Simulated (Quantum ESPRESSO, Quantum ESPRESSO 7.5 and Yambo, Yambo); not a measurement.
# Excitons of CaF2 (Fluorite): kernels and approximations

Aim: the absorption spectrum of CaF2 (Fluorite) with electron-hole interaction, and what each part of the kernel does.

Main program and level: Quantum ESPRESSO 7.5 and Yambo 5.3.0; PBE and many-body steps on it, plane waves.

## 1. Starting point

Symmetry: Fm-3m, No. 225, cubic system. Conventional cell: a = 5.462 Å, b = 5.462 Å, c = 5.462 Å, α = 90.00°, β = 90.00°, γ = 90.00°. Nearest to Ca lie 8 F at 2.37 Å. Nearest to F lie 4 Ca at 2.37 Å. Farther neighbours and most contacts between anions are not listed.

Structure file:

```cif
data_structure
_symmetry_space_group_name_H-M 'P 1'
_symmetry_Int_Tables_number 1
_cell_length_a 3.8622
_cell_length_b 3.8622
_cell_length_c 3.8622
_cell_angle_alpha 60.000
_cell_angle_beta 60.000
_cell_angle_gamma 60.000
_cell_volume 40.74
loop_
_atom_site_label
_atom_site_type_symbol
_atom_site_fract_x
_atom_site_fract_y
_atom_site_fract_z
_atom_site_occupancy
Ca1 Ca 0.00000 0.00000 0.00000 1
F2 F 0.25000 0.25000 0.25000 1
F3 F 0.75000 0.75000 0.75000 1
```

The cell and positions come from the Crystallography Open Database and are kept as given unless a step says otherwise.

## 2. Empty states on the mesh, 4×4×4 mesh, 104 bands

This step: Quantum ESPRESSO 7.5; DFT, PBE, plane waves, norm-conserving pseudopotentials.

The sums over transitions need many empty states on a uniform mesh; this step solves for them.

The input, pw.in:

```
&control
  calculation = 'nscf'
  prefix = 'x'
  outdir = 'o'
  pseudo_dir = 'pseudo'
/
&system
  ibrav = 0
  nat = 3
  ntyp = 2
  ecutwfc = 72.0
  nbnd = 104
  force_symmorphic = .true.
/
&electrons
  conv_thr = 1e-9
  electron_maxstep = 80
  diago_full_acc = .true.
  diago_thr_init = 5e-6
/
ATOMIC_SPECIES
  Ca 40.078 Ca.upf
  F 18.998 F.upf
CELL_PARAMETERS angstrom
  0.0000000000 2.7310000000 2.7310000000
  2.7310000000 0.0000000000 2.7310000000
  2.7310000000 2.7310000000 -0.0000000000
ATOMIC_POSITIONS crystal
  Ca 0.0000000000 0.0000000000 0.0000000000
  F 0.2500000000 0.2500000000 0.2500000000
  F 0.7500000000 0.7500000000 0.7500000000
K_POINTS automatic
  4 4 4 0 0 0
```

On the command line:

```console
$ OMP_NUM_THREADS=1 mpirun -n 4 pw.x -nk 4 -in pw.in > pw.out
```

Output:

```text
Program PWSCF v.7.5 starts

     This program is part of the open-source Quantum ESPRESSO suite
     for quantum simulation of materials; please cite
         "P. Giannozzi et al., J. Phys.:Condens. Matter 21 395502 (2009);
         "P. Giannozzi et al., J. Phys.:Condens. Matter 29 465901 (2017);
         "P. Giannozzi et al., J. Chem. Phys. 152 154105 (2020);
     in publications or presentations arising from this work. More details at

     Atomic positions and unit cell read from directory:
     o/x.save/

     Message from routine setup:
[...]
k =-0.3536-0.3536 0.3536 (  2824 PWs)   bands (ev):

[...]
85.7881  86.8158  88.2288  90.0610  91.8590  91.8590  92.7386  92.7386
    93.1753  94.8109  96.0335  96.0335  96.4928  97.6244  97.6244  98.2616

          k = 0.3536 0.0000 0.0000 (  2858 PWs)   bands (ev):

     [... further k-points ...]

     highest occupied, lowest unoccupied level (ev):     3.3957   10.7279

     XML data file, pseudopotentials, collected wavefunctions

=------------------------------------------------------------------------------=
   JOB DONE.
=------------------------------------------------------------------------------=
```

It took 6.3 s on 4 MPI ranks of Arm Neoverse V1, shared host; peak memory 0.29 GiB.

This step gave:

- gap: 7.332 eV
- k of the valence top: 0, -0.5, -0.5
- k of the conduction bottom: 0, 0, 0
- least direct gap: 7.585 eV
- k points computed: 8
- lowest point of the top converged band, above the valence top: 93.0746 eV

On this mesh the gap is 7.332 eV.

The density comes from a self-consistent run that is not shown.

## 3. Conversion and set-up

This step: Yambo 5.3.0; conversion and set-up on PBE, plane waves, norm-conserving pseudopotentials.

The states are converted to the many-body program's format and the q mesh is built.

On the command line:

```console
$ (cd o/x.save; p2y > p2y.log; mv SAVE ../..); yambo > setup.log
```

Output:

```text
 Yambo, version 5.3.0

 [02] CORE Variables Setup
 =========================

  [02.01] Unit cells
  ==================

  Cell kind             :  FCC
  Atoms in the cell     :  Ca  F
  number of Ca atoms    :  1
  number of F  atoms    :  2

  List of atomic masses
  Mass of Ca    :  40.07800
  Mass of F     :  18.99800

  List of atomic coordinates    : [cc]
  Ca1       :  0.000000  0.000000  0.000000  order 1
  F1       :  2.580421  2.580421  2.580421  order 2
  F2       :  7.741263  7.741263  7.741263  order 3

  Alat factors          :  5.160842  5.160842  5.160842 [a.u.]
[...]
==========================================

 IBZ Q-points                                      :   8
 BZ  Q-points                                      :   64

 K/Q-points units:
 rlu = crystal or reduced units; cc = cartesian coordinates; iku = interal k-units

 Q [1]          [rlu]:  0.000000  0.000000  0.000000
 Q [2]          [rlu]:  0.45732E-17  0.45732E-17  0.25000
 Q [3]          [rlu]: -0.91463E-17 -0.91463E-17 -0.50000
[...]
Q [7]          [rlu]: -0.34296E-17 -0.50000     -0.50000
 Q [8]          [rlu]:  0.250000 -0.500000 -0.250000

  [03.01] X indexes
  =================

   [03.01.01] Sigma indexes
   ========================

 [06] Game Over & Game summary
```

## 4. Screening and self-energy, 4×4×4 mesh, 104 bands, screening to 163.3 eV

G0W0 replaces the xc potential by the self-energy, built once from these orbitals. Only a window of levels is corrected, while the sums run over the empty bands that the input names.

This step: G0W0 on PBE, plane waves, norm-conserving pseudopotentials.

The input, gw1.in:

```
HF_and_locXC
gw0
dyson
ppa
em1d
rim_cut
RandQpts= 1000000
RandGvec= 1 RL
EXXRLvcs= 72 Ry
VXCRLvcs= 288 Ry
Chimod= "HARTREE"
% BndsRnXp
 1 | 104 |
%
NGsBlkXp= 12 Ry
% LongDrXp
 1 | 1 | 1 |
%
% GbndRnge
 1 | 104 |
%
DysSolver= "n"
ExtendOut
PPAPntXp= 27.21138 eV
% QPkrange
 7 | 7 | 11 | 14 |
 1 | 1 | 11 | 14 |
%
```

On the command line:

```console
$ OMP_NUM_THREADS=1 mpirun -n 4 yambo -F gw1.in -J gw1 -C gw1 > gw1.log
```

Output:

```text
 Yambo, version 5.3.0

 [02] CORE Variables Setup
 =========================

  [... cell, symmetries and grids as in the set-up ...]

  [02.05] Energies & Occupations
  ==============================

  [X] === General ===
  [X] Electronic Temperature                        :  0.000000  0.000000 [eV K]
  [X] Bosonic    Temperature                        :  0.000000  0.000000 [eV K]
  [X] Finite Temperature mode                       : no
  [X] El. density                                   :  0.58914E+24 [cm-3]
[...]
QP @ state[ 1 ] b range                          :  11  14
   QP @ state[ 2 ] K range                          :   7   7
   QP @ state[ 2 ] b range                          :  11  14
   GF energies kind                                 : Perdew, Burke & Ernzerhof(X)+Perdew, Burke & Ernzerhof(C)
   GF WF`s kind                                     : Perdew, Burke & Ernzerhof(X)+Perdew, Burke & Ernzerhof(C)
   Xs energies kind                                 : Perdew, Burke & Ernzerhof(X)+Perdew, Burke & Ernzerhof(C)
   Xs WF`s kind                                     : Perdew, Burke & Ernzerhof(X)+Perdew, Burke & Ernzerhof(C)

 [11] Game Over & Game summary
```

This step gave:

```yaml
g0w0_gap_on_the_points_computed: 10.25 eV
starting_gap_on_the_mesh: 7.332 eV
k_of_the_valence_top: 0, -0.5, -0.5
k_of_the_conduction_bottom: 0, 0, 0
least_direct_g0w0_gap_on_the_computed_points: 10.57 eV
```

The gap on the mesh goes from 7.33 eV to 10.25 eV, a correction of +2.92 eV.

The gap opens by 2.916 eV; the next steps shift the empty bands rigidly by 2.987 eV, the correction at the start's least direct gap.

## 5. Empty states on the mesh, 4×4×4 mesh, 21 bands

This step: Quantum ESPRESSO 7.5; DFT, PBE, plane waves, norm-conserving pseudopotentials.

Edit pw.in of step 2 so:

```diff
@@ -11,3 +11,3 @@
   ecutwfc = 72.0
-  nbnd = 104
+  nbnd = 21
   force_symmorphic = .true.
```

On the command line:

```console
$ OMP_NUM_THREADS=1 mpirun -n 4 pw.x -nk 4 -in pw.in > pw.out
```

Output:

```text
[banner, memory and clock lines left out]
Program PWSCF v.7.5 starts

     Atomic positions and unit cell read from directory:
     o/x.save/

     Message from routine setup:
     using ibrav=0 with symmetry is DISCOURAGED, use correct ibrav instead

     G-vector sticks info

     bravais-lattice index     =            0
     lattice parameter (alat)  =       7.2985  a.u.
     unit-cell volume          =     274.9107 (a.u.)^3
     number of atoms/cell      =            3
     number of atomic types    =            2
     number of electrons       =        24.00
[...]
-32.6190 -16.5706 -15.8566 -13.5872 -13.5872 -13.3209   1.5575   1.5575
     1.7289   2.5891   2.8913   2.8913  12.0244  12.6939  12.6939  14.2475
    14.4930  14.4930  18.3987  21.5971  21.5971

          k =-0.3536-0.3536 0.3536 (  2824 PWs)   bands (ev):

   -32.6025 -16.5926 -16.1142 -13.6077 -13.6077 -13.0645   1.8992   1.8992
     2.1194   2.1678   2.5659   2.5659  12.7983  12.7983  13.1650  14.1626
    14.3598  14.3598  17.1631  23.2394  23.2394

          k = 0.3536 0.0000 0.0000 (  2858 PWs)   bands (ev):

     [... further k-points ...]

     highest occupied, lowest unoccupied level (ev):     3.3957   10.7279

     XML data file, pseudopotentials, collected wavefunctions
```

Wall time 1.6 s (4 MPI ranks); peak memory 0.05 GiB; 5.9 s of CPU time.

This step gave:

```yaml
gap: 7.332 eV
k_of_the_valence_top: 0, -0.5, -0.5
k_of_the_conduction_bottom: 0, 0, 0
least_direct_gap: 7.585 eV
k_points_computed: 8
lowest_point_of_the_top_converged_band_above_the_valence_top: 15.73 eV
```

On this mesh the gap is 7.332 eV.

## 6. Conversion and set-up

This step: Yambo 5.3.0; conversion and set-up on PBE, plane waves, norm-conserving pseudopotentials.

On the command line:

```console
$ (cd o/x.save; p2y > p2y.log; mv SAVE ../..); yambo > setup.log
```

Output:

```text
 Yambo, version 5.3.0

 [02] CORE Variables Setup
 =========================

  [02.01] Unit cells
  ==================

  Cell kind             :  FCC
  Atoms in the cell     :  Ca  F
  number of Ca atoms    :  1
  number of F  atoms    :  2

  List of atomic masses
  Mass of Ca    :  40.07800
  Mass of F     :  18.99800

  List of atomic coordinates    : [cc]
  Ca1       :  0.000000  0.000000  0.000000  order 1
  F1       :  2.580421  2.580421  2.580421  order 2
  F2       :  7.741263  7.741263  7.741263  order 3

  Alat factors          :  5.160842  5.160842  5.160842 [a.u.]
[...]
==========================================

 IBZ Q-points                                      :   8
 BZ  Q-points                                      :   64

 K/Q-points units:
 rlu = crystal or reduced units; cc = cartesian coordinates; iku = interal k-units

 Q [1]          [rlu]:  0.000000  0.000000  0.000000
 Q [2]          [rlu]:  0.45732E-17  0.45732E-17  0.25000
 Q [3]          [rlu]: -0.91463E-17 -0.91463E-17 -0.50000
[...]
Q [7]          [rlu]: -0.34296E-17 -0.50000     -0.50000
 Q [8]          [rlu]:  0.250000 -0.500000 -0.250000

  [03.01] X indexes
  =================

   [03.01.01] Sigma indexes
   ========================

 [06] Game Over & Game summary
```

(Continued in part 2 of 4.)

[Paths, hosts, dates, memory and timing lines, banners, echoed tables and standing remarks are left out of the program output.]

[Logs are printed without paths, hosts, clocks, repeated set-up lines and the standing remarks that a program may print on its own settings, such as how far it seeks lower states.]

[Runs of the session that timed out or met a known fault of the program may be left out.]

[Hosts, paths, dates, database ids (printed as entryN), source tags and the programs' standing remarks are cut or masked in the printed files.]
